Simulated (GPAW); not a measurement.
**BeTe: what the settings do to the optical spectrum**

How far do the settings move the optical read-outs of BeTe? The cell comes from an older database entry, whose edges can differ from later determinations, mostly by under a per cent.

Method: DFT, RPBE, plane-wave PAW (GPAW data sets), scalar-relativistic, RPA, optical limit, in GPAW 26.7.0.

The database entry behind the starting cell differs from later determinations by our own check (an axis about 1.5 % short against later determinations), so it need not match the best structure at ambient conditions.

## (1) Starting point

Symmetry: F-43m, No. 216, cubic system. The conventional cell has a = 5.540 Å, b = 5.540 Å, c = 5.540 Å, α = 90.00°, β = 90.00°, γ = 90.00°. Nearest to Te lie 4 Be at 2.40 Å. Nearest to Be lie 4 Te at 2.40 Å. Farther neighbours and most contacts between anions are not listed.

## (2) Ground state

The self-consistent density comes first; it also tells whether there is a gap, which decides the occupations and the need for a Drude term.

This step: DFT, RPBE, plane-wave PAW (GPAW data sets), scalar-relativistic, ground state (GPAW 26.7.0).

gs.py

```python
from ase import Atoms
from ase.dft.bandgap import bandgap
from gpaw import GPAW, PW, FermiDirac

atoms = Atoms(['Te', 'Be'],
              cell=[[0.00000000, 2.77000000, 2.77000000],
                    [2.77000000, 0.00000000, 2.77000000],
                    [2.77000000, 2.77000000, 0.00000000]],
              scaled_positions=[[0.75000000, 0.75000000, 0.75000000],
                                [0.00000000, 0.00000000, 0.00000000]],
              pbc=[True, True, True])
atoms.calc = GPAW(mode=PW(400), xc='RPBE', kpts={'size': (7, 7, 7), 'gamma': True},
                  occupations=FermiDirac(0.05), maxiter=150, txt='gs.txt')
print('energy (eV)', atoms.get_potential_energy())
print('Fermi level (eV)', atoms.calc.get_fermi_level())
print('valence electrons', atoms.calc.get_number_of_electrons())
print('gap (eV)', bandgap(atoms.calc, output=None)[0])
print('direct gap (eV)', bandgap(atoms.calc, direct=True, output=None)[0])
atoms.calc.write('gs.gpw')
```

Started as:

```console
OMP_NUM_THREADS=1 python gs.py
```

Numbers of over 12 decimals in the logs are rounded to 6 here.

What it wrote:

```text
__  _  _
 | _ |_)|_||  |
 |__||  | ||/\| - 26.7.0

Versions:
  Python: 3.12.14
  ASE:    3.29.0
  Numpy:  2.5.5
  Scipy:  1.18.1
  Libxc:  7.0.0

Input parameters:
  mode=PW(ecut=400.0),
  kpts=MonkhorstPack(size=(7, 7, 7), gamma=True),
  maxiter=150,
  occupations=Occupations(name='fermi-dirac', width=0.05, fixmagmom=False),
  xc=XC(name='RPBE')

Diagonalizing LCAO Hamiltonian
Converting LCAO to pw mode

[...]
|          6 |         9.263 |     0.000 |
|          7 |         9.952 |     0.000 |

Gap: 1.995 eV
Transition (v -> c):
  (s=0, k=0, n=3, [0.00, 0.00, 0.00]) -> (s=0, k=16, n=4, [0.43, 0.43, 0.00])
Direct/indirect transitions are different
Direct gap: 3.606 eV
Transition at: (s=0, k=0, n=3, [0.00, 0.00, 0.00])

--- standard output ---
energy (eV) -6.940017
Fermi level (eV) 6.608706
valence electrons 8.0
gap (eV) 1.995172
direct gap (eV) 3.606394
[key lines of the parts left out:]
Converged in 9 steps
Free energy:      -6.940017
dipole moment: (-0.404984, -0.404984, -0.404984)  # |e|*Ang
```

The job ended after 3 s (1 thread of Arm Neoverse V2, shared host; peak memory 0.12 GiB).

Read-outs, printed or worked out from the files:

| Quantity | Value |
| --- | --- |
| energy | -6.940 eV |
| Fermi energy | 6.609 eV |
| gap on the k-mesh | 1.995 eV |
| direct gap on the mesh | 3.606 eV |
| electrons | 8 |

There is a gap, 2.00 eV on this mesh (points off the mesh can give less), so no carriers' term is needed.

## (3) Bands for the response

At the fixed density, many empty bands are solved on the mesh of the response, since the spectrum sums over them.

This step: DFT, RPBE, plane-wave PAW (GPAW data sets), scalar-relativistic, bands at fixed density (GPAW 26.7.0).

nscf.py

```python
from ase.dft.bandgap import bandgap
from gpaw import GPAW, FermiDirac

calc = GPAW('gs.gpw').fixed_density(kpts={'size': (16, 16, 16), 'gamma': True}, nbands=22, convergence={'bands': 16},
                                    occupations=FermiDirac(0.001), txt='nscf.txt')
print('gap (eV)', bandgap(calc, output=None)[0])
print('direct gap (eV)', bandgap(calc, direct=True, output=None)[0])
calc.write('full.gpw', mode='all')
```

Started as:

```console
OMP_NUM_THREADS=1 python nscf.py
```

What it wrote:

```text
Diagonalizing LCAO Hamiltonian
Converting LCAO to pw mode
convergence criteria:
- Maximum integral of absolute [eigenst]ate change: 4e-08 eV^2 / valence electron
maximum number of iterations: 150

SCF iterations
|iter     |      energy | eigst |  dens |
|iter:   1||             | +2.75 |       |
|iter:   2||             | +1.37 |       |
|iter:   3||             | -0.66 |       |
[...]
|iter:   7||             | -6.42 |       |
|iter:   8||             | -7.31 |       |
|iter:   9||             | -8.13c|       |
SCF steps: 9
  __  _  _
 | _ |_)|_||  |
 |__||  | ||/\| - 26.7.0

Versions:
  Python: 3.12.14
  ASE:    3.29.0
  Numpy:  2.5.5
  Scipy:  1.18.1
  Libxc:  7.0.0

Input parameters:
  mode=PW(ecut=400.0),
  convergence={'bands': 16},
  gpts=array([20, 20, 20]),
  kpts=MonkhorstPack(size=(16, 16, 16), gamma=True),
  maxiter=150,
  nbands=22,
  occupations=Occupations(name='fermi-dirac', width=0.001, fixmagmom=False),
  parallel={},
  xc=XC(name='RPBE')

--- standard output ---
gap (eV) 1.939781
direct gap (eV) 3.606394
```

Run time: 30 s. Hardware: 1 thread; peak memory 0.19 GiB.

Read-outs, printed or worked out from the files:

| Property | Result |
| --- | --- |
| gap on the k-mesh | 1.940 eV |

## (4) Dielectric function, RPA

Transitions between filled and empty bands, summed over the zone, give the optical response, so mesh, band count and broadening shape it.

The induced potential is part of this response.

This step: DFT, RPBE, plane-wave PAW (GPAW data sets), scalar-relativistic, RPA, optical limit (GPAW 26.7.0).

df.py

```python
from gpaw.response.df import DielectricFunction

df = DielectricFunction('full.gpw', frequencies={'type': 'nonlinear', 'domega0': 0.03, 'omega2': 8},
                        ecut=50,
                        eta=0.1,
                        nbands=16,
                        txt='df.txt')
for direction in ['x']:
    df.get_dielectric_function(xc='RPA', direction=direction, filename=f'df_{direction}.csv')
```

Started as:

```console
OMP_NUM_THREADS=1 python df.py
```

What it wrote:

```text
Using integrator: PointIntegrator
NonLinearFrequencyDescriptor(from 0.000 to 37.517 eV, 426 points)
Nonperiodic BCs:  [False False False]
Using integrator: PointIntegrator
NonLinearFrequencyDescriptor(from 0.000 to 37.517 eV, 426 points)
Nonperiodic BCs:  [False False False]

Calculating chi0 body with:
    Ground state adapter containing:
    Number of spins: 1
    Number of kpoints: 4096
    Number of irreducible kpoints: 145
    Number of completely occupied states: 4
    Number of partially occupied states: 4

    Linear response parametrization:
    q_c: [0.0, 0.0, 0.0]
[...]
Calculating chi0 optical extensions with:
    Ground state adapter containing:
    Number of spins: 1
    Number of kpoints: 4096
    Number of irreducible kpoints: 145
    Number of completely occupied states: 4
    Number of partially occupied states: 4

    Linear response parametrization:
    Number of frequency points: 426
    Planewave cutoff: 50.0
    Number of bands: 16
    Number of planewaves: 27
    Broadening (eta): 0.1
Integrating chi0 head and wings.

Symmetries of q_c:
    Direct symmetries (Uq -> q): 24
    Indirect symmetries (TUq -> q): 24
In total 48 allowed symmetries.

145 groups of equivalent kpoints. 96.4599609375% reduction.

Integral kind: spectral function wings
```

Run time: 4.5 s. Hardware: 1 thread; peak memory 0.19 GiB.

This step gave:

| Quantity | Value |
| --- | --- |
| electronic dielectric constant ε∞, mean over x, y and z (by symmetry where fewer were run) | 6.903 |
| main peak of Im epsilon, first axis | 5.529 eV |

The Im ε, E ∥ x has structure finer than the step of the table below, so its rows give means over 0.5 eV, whole bins alone (the curve runs from 0 to 15.0 eV). Peaks (eV: height): 5.17: 22.6, 5.51: 23.1.

Values under the direct gap are tails of Lorentzian lines. The Im ε, E ∥ x by photon energy; means over each step:

| photon energy (eV) | Im ε, E ∥ x |
| --- | --- |
| 0.5 | 0.0198 |
| 1.0 | 0.0421 |
| 1.5 | 0.0704 |
| 2.0 | 0.111 |
| 2.5 | 0.178 |
| 3.0 | 0.323 |
| 3.5 | 1.13 |
| 4.0 | 4.76 |
| 4.5 | 9.69 |
| 5.0 | 18.0 |
| 5.5 | 18.7 |
| 6.0 | 10.6 |
| 6.5 | 10.1 |
| 7.0 | 6.58 |
| 7.5 | 4.16 |
| 8.0 | 4.06 |
| 8.5 | 3.20 |
| 9.0 | 2.34 |
| 9.5 | 2.23 |
| 10.0 | 1.95 |
| 10.5 | 1.67 |
| 11.0 | 1.29 |
| 11.5 | 1.32 |
| 12.0 | 0.983 |
| 12.5 | 0.980 |
| 13.0 | 0.808 |
| 13.5 | 0.689 |
| 14.0 | 0.723 |
| 14.5 | 0.573 |

## (5) Broadening, 0.5 eV

The broadening is typed; it stands in for lifetimes and for the finite mesh, and it sets peak heights.

Changes to df.py since step 4:

```diff
@@ -4,3 +4,3 @@
                         ecut=50,
-                        eta=0.1,
+                        eta=0.5,
                         nbands=16,
```

Started as:

```console
OMP_NUM_THREADS=1 python df.py
```

What it wrote:

```text
Using integrator: PointIntegrator
NonLinearFrequencyDescriptor(from 0.000 to 37.517 eV, 426 points)
Nonperiodic BCs:  [False False False]
Using integrator: PointIntegrator
NonLinearFrequencyDescriptor(from 0.000 to 37.517 eV, 426 points)
Nonperiodic BCs:  [False False False]

Calculating chi0 body with:
    Ground state adapter containing:
    Number of spins: 1
    Number of kpoints: 4096
    Number of irreducible kpoints: 145
    Number of completely occupied states: 4
    Number of partially occupied states: 4

    Linear response parametrization:
    q_c: [0.0, 0.0, 0.0]
[...]
Calculating chi0 optical extensions with:
    Ground state adapter containing:
    Number of spins: 1
    Number of kpoints: 4096
    Number of irreducible kpoints: 145
    Number of completely occupied states: 4
    Number of partially occupied states: 4

    Linear response parametrization:
    Number of frequency points: 426
    Planewave cutoff: 50.0
    Number of bands: 16
    Number of planewaves: 27
    Broadening (eta): 0.5
Integrating chi0 head and wings.

Symmetries of q_c:
    Direct symmetries (Uq -> q): 24
    Indirect symmetries (TUq -> q): 24
In total 48 allowed symmetries.

145 groups of equivalent kpoints. 96.4599609375% reduction.

Integral kind: spectral function wings
```

Wall time 4.5 s (1 thread); peak memory 0.19 GiB.

This step gave:

- electronic dielectric constant ε∞, mean over x, y and z (by symmetry where fewer were run): 6.857
- main peak of Im epsilon, first axis: 5.322 eV

The Im ε has structure finer than the step of the table below, so its rows give means over 0.5 eV, whole bins alone (the curve runs from 0 to 15.0 eV). Peaks (eV: height): base run 5.17: 22.6, 5.51: 23.1; broadening, 0.5 eV 5.32: 13.6.

The runs together. The Im ε by photon energy; means over each step:

| photon energy (eV) | base run | broadening, 0.5 eV |
| --- | --- | --- |
| 0.5 | 0.0198 | 0.0972 |
| 1.0 | 0.0421 | 0.206 |
| 1.5 | 0.0704 | 0.343 |
| 2.0 | 0.111 | 0.535 |
| 2.5 | 0.178 | 0.843 |
| 3.0 | 0.323 | 1.43 |
| 3.5 | 1.13 | 2.74 |
| 4.0 | 4.76 | 5.31 |
| 4.5 | 9.69 | 8.87 |
| 5.0 | 18.0 | 12.5 |
| 5.5 | 18.7 | 13.1 |
| 6.0 | 10.6 | 10.6 |
| 6.5 | 10.1 | 8.63 |
| 7.0 | 6.58 | 6.66 |
| 7.5 | 4.16 | 5.00 |
| 8.0 | 4.06 | 4.09 |
| 8.5 | 3.20 | 3.38 |
| 9.0 | 2.34 | 2.76 |
| 9.5 | 2.23 | 2.37 |
| 10.0 | 1.95 | 2.07 |
| 10.5 | 1.67 | 1.78 |
| 11.0 | 1.29 | 1.52 |
| 11.5 | 1.32 | 1.35 |
| 12.0 | 0.983 | 1.17 |
| 12.5 | 0.980 | 1.04 |
| 13.0 | 0.808 | 0.918 |
| 13.5 | 0.689 | 0.814 |
| 14.0 | 0.723 | 0.751 |
| 14.5 | 0.573 | 0.674 |

ε∞ goes from 6.90 to 6.86 and the main peak goes from 5.53 to 5.32 eV, at about the same cost with the bands' step included (this step alone took 4.5 s, against 4.5 s).

## (6) Long-range kernel, α = 0.8 with scissors of 1 eV

A model kernel that shifts strength to the edge, as excitons do.

This step: DFT, RPBE, plane-wave PAW (GPAW data sets), scalar-relativistic, linear-response TDDFT with the long-range kernel, α = 0.8, optical limit (GPAW 26.7.0).

df.py

```python
from gpaw.response.df import DielectricFunction

df = DielectricFunction('full.gpw', frequencies={'type': 'nonlinear', 'domega0': 0.03, 'omega2': 8},
                        ecut=50,
                        eta=0.1,
                        nbands=16,
                        eshift=1,
                        txt='df.txt')
for direction in ['x']:
    df.get_dielectric_function(xc='LR0.8', direction=direction, filename=f'df_{direction}.csv')
```

Started as:

```console
OMP_NUM_THREADS=1 python df.py
```

What it wrote:

```text
Using integrator: PointIntegrator
NonLinearFrequencyDescriptor(from 0.000 to 37.517 eV, 426 points)
Nonperiodic BCs:  [False False False]
Using integrator: PointIntegrator
NonLinearFrequencyDescriptor(from 0.000 to 37.517 eV, 426 points)
Nonperiodic BCs:  [False False False]

Calculating chi0 body with:
    Ground state adapter containing:
    Number of spins: 1
    Number of kpoints: 4096
    Number of irreducible kpoints: 145
    Number of completely occupied states: 4
    Number of partially occupied states: 4

    Linear response parametrization:
    q_c: [0.0, 0.0, 0.0]
[...]
Calculating chi0 optical extensions with:
    Ground state adapter containing:
    Number of spins: 1
    Number of kpoints: 4096
    Number of irreducible kpoints: 145
    Number of completely occupied states: 4
    Number of partially occupied states: 4

    Linear response parametrization:
    Number of frequency points: 426
    Planewave cutoff: 50.0
    Number of bands: 16
    Number of planewaves: 27
    Broadening (eta): 0.1
Integrating chi0 head and wings.

Symmetries of q_c:
    Direct symmetries (Uq -> q): 24
    Indirect symmetries (TUq -> q): 24
In total 48 allowed symmetries.

145 groups of equivalent kpoints. 96.4599609375% reduction.

Integral kind: spectral function wings
```

Elapsed: 4.5 s, on 1 thread; peak memory 0.19 GiB.

This step gave:

```
electronic dielectric constant ε∞, mean over x, y and z (by symmetry where fewer were run) : 8.533
main peak of Im epsilon, first axis                                                        : 4.960 eV
```

The Im ε has structure finer than the step of the table below, so its rows give means over 0.5 eV, whole bins alone (the curve runs from 0 to 15.0 eV). Peaks (eV: height): base run 5.17: 22.6, 5.51: 23.1; long-range kernel, α = 0.8 with scissors of 1 eV 4.98: 42.6.

The runs together. Im ε against photon energy; means over each step:

| photon energy (eV) | base run | long-range kernel, α = 0.8 with scissors of 1 eV |
| --- | --- | --- |
| 0.5 | 0.0198 | 0.0259 |
| 1.0 | 0.0421 | 0.0549 |
| 1.5 | 0.0704 | 0.0911 |
| 2.0 | 0.111 | 0.141 |
| 2.5 | 0.178 | 0.219 |
| 3.0 | 0.323 | 0.358 |
| 3.5 | 1.13 | 0.659 |
| 4.0 | 4.76 | 1.64 |
| 4.5 | 9.69 | 14.5 |
| 5.0 | 18.0 | 39.1 |
| 5.5 | 18.7 | 24.7 |
| 6.0 | 10.6 | 12.8 |
| 6.5 | 10.1 | 7.25 |
| 7.0 | 6.58 | 4.97 |
| 7.5 | 4.16 | 4.95 |
| 8.0 | 4.06 | 3.16 |
| 8.5 | 3.20 | 2.33 |
| 9.0 | 2.34 | 2.52 |
| 9.5 | 2.23 | 2.03 |
| 10.0 | 1.95 | 1.55 |
| 10.5 | 1.67 | 1.58 |
| 11.0 | 1.29 | 1.42 |
| 11.5 | 1.32 | 1.22 |
| 12.0 | 0.983 | 0.980 |
| 12.5 | 0.980 | 1.03 |
| 13.0 | 0.808 | 0.770 |
| 13.5 | 0.689 | 0.793 |
| 14.0 | 0.723 | 0.654 |
| 14.5 | 0.573 | 0.577 |

ε∞ goes from 6.90 to 8.53 and the main peak, at 5.53 eV before, now lies at 4.96 eV, at about the same cost with the bands' step included (this step alone took 4.5 s, against 4.5 s). Kernel and scissors change together here, so their effects are mixed.

## (7) Local-field cutoff, 100 eV

Local fields come from the short-wavelength part of the response; the cutoff sets how many plane waves describe it.

This step: DFT, RPBE, plane-wave PAW (GPAW data sets), scalar-relativistic, RPA, optical limit (GPAW 26.7.0).

df.py

```python
from gpaw.response.df import DielectricFunction

df = DielectricFunction('full.gpw', frequencies={'type': 'nonlinear', 'domega0': 0.03, 'omega2': 8},
                        ecut=100,
                        eta=0.1,
                        nbands=16,
                        txt='df.txt')
for direction in ['x']:
    df.get_dielectric_function(xc='RPA', direction=direction, filename=f'df_{direction}.csv')
```

Started as:

```console
OMP_NUM_THREADS=1 python df.py
```

What it wrote:

```text
Using integrator: PointIntegrator
NonLinearFrequencyDescriptor(from 0.000 to 37.517 eV, 426 points)
Nonperiodic BCs:  [False False False]
Using integrator: PointIntegrator
NonLinearFrequencyDescriptor(from 0.000 to 37.517 eV, 426 points)
Nonperiodic BCs:  [False False False]

Calculating chi0 body with:
    Ground state adapter containing:
    Number of spins: 1
    Number of kpoints: 4096
    Number of irreducible kpoints: 145
    Number of completely occupied states: 4
    Number of partially occupied states: 4

    Linear response parametrization:
    q_c: [0.0, 0.0, 0.0]
[...]
Calculating chi0 optical extensions with:
    Ground state adapter containing:
    Number of spins: 1
    Number of kpoints: 4096
    Number of irreducible kpoints: 145
    Number of completely occupied states: 4
    Number of partially occupied states: 4

    Linear response parametrization:
    Number of frequency points: 426
    Planewave cutoff: 100.0
    Number of bands: 16
    Number of planewaves: 113
    Broadening (eta): 0.1
Integrating chi0 head and wings.

Symmetries of q_c:
    Direct symmetries (Uq -> q): 24
    Indirect symmetries (TUq -> q): 24
In total 48 allowed symmetries.

145 groups of equivalent kpoints. 96.4599609375% reduction.

Integral kind: spectral function wings
```

Wall time 7.1 s (1 thread); peak memory 0.42 GiB.

Read-outs, printed or worked out from the files:

```
electronic dielectric constant ε∞, mean over x, y and z (by symmetry where fewer were run) : 6.734
main peak of Im epsilon, first axis                                                        : 5.542 eV
```

The Im ε has structure finer than the step of the table below, so its rows give means over 0.5 eV, whole bins alone (the curve runs from 0 to 15.0 eV). Peaks (eV: height): base run 5.17: 22.6, 5.51: 23.1; local-field cutoff, 100 eV 5.17: 21.4, 5.56: 22.4.

The runs together. Table of Im ε by photon energy; means over each step:

| photon energy (eV) | base run | local-field cutoff, 100 eV |
| --- | --- | --- |
| 0.5 | 0.0198 | 0.0188 |
| 1.0 | 0.0421 | 0.0400 |
| 1.5 | 0.0704 | 0.0667 |
| 2.0 | 0.111 | 0.105 |
| 2.5 | 0.178 | 0.168 |
| 3.0 | 0.323 | 0.302 |
| 3.5 | 1.13 | 1.04 |
| 4.0 | 4.76 | 4.34 |
| 4.5 | 9.69 | 8.76 |
| 5.0 | 18.0 | 16.6 |
| 5.5 | 18.7 | 18.3 |
| 6.0 | 10.6 | 10.7 |
| 6.5 | 10.1 | 10.2 |
| 7.0 | 6.58 | 6.86 |
| 7.5 | 4.16 | 4.31 |
| 8.0 | 4.06 | 4.19 |
| 8.5 | 3.20 | 3.35 |
| 9.0 | 2.34 | 2.44 |
| 9.5 | 2.23 | 2.30 |
| 10.0 | 1.95 | 2.02 |
| 10.5 | 1.67 | 1.73 |
| 11.0 | 1.29 | 1.33 |
| 11.5 | 1.32 | 1.37 |
| 12.0 | 0.983 | 1.03 |
| 12.5 | 0.980 | 1.02 |
| 13.0 | 0.808 | 0.838 |
| 13.5 | 0.689 | 0.709 |
| 14.0 | 0.723 | 0.748 |
| 14.5 | 0.573 | 0.590 |

ε∞ goes from 6.90 to 6.73 and the main peak goes from 5.53 to 5.54 eV, at about the same cost with the bands' step included (this step alone took 7.1 s, against 4.5 s).

[end of part 1 of 2]

[Machine, clock and banner lines and Python warnings are left out of the logs.]

[Logs are printed without paths, hosts, clocks, repeated set-up lines and the standing remarks that a program may print on its own settings, such as how far it seeks lower states.]

[Hosts, paths, dates, database ids (printed as entryN), source tags and the programs' standing remarks are cut or masked in the printed files.]
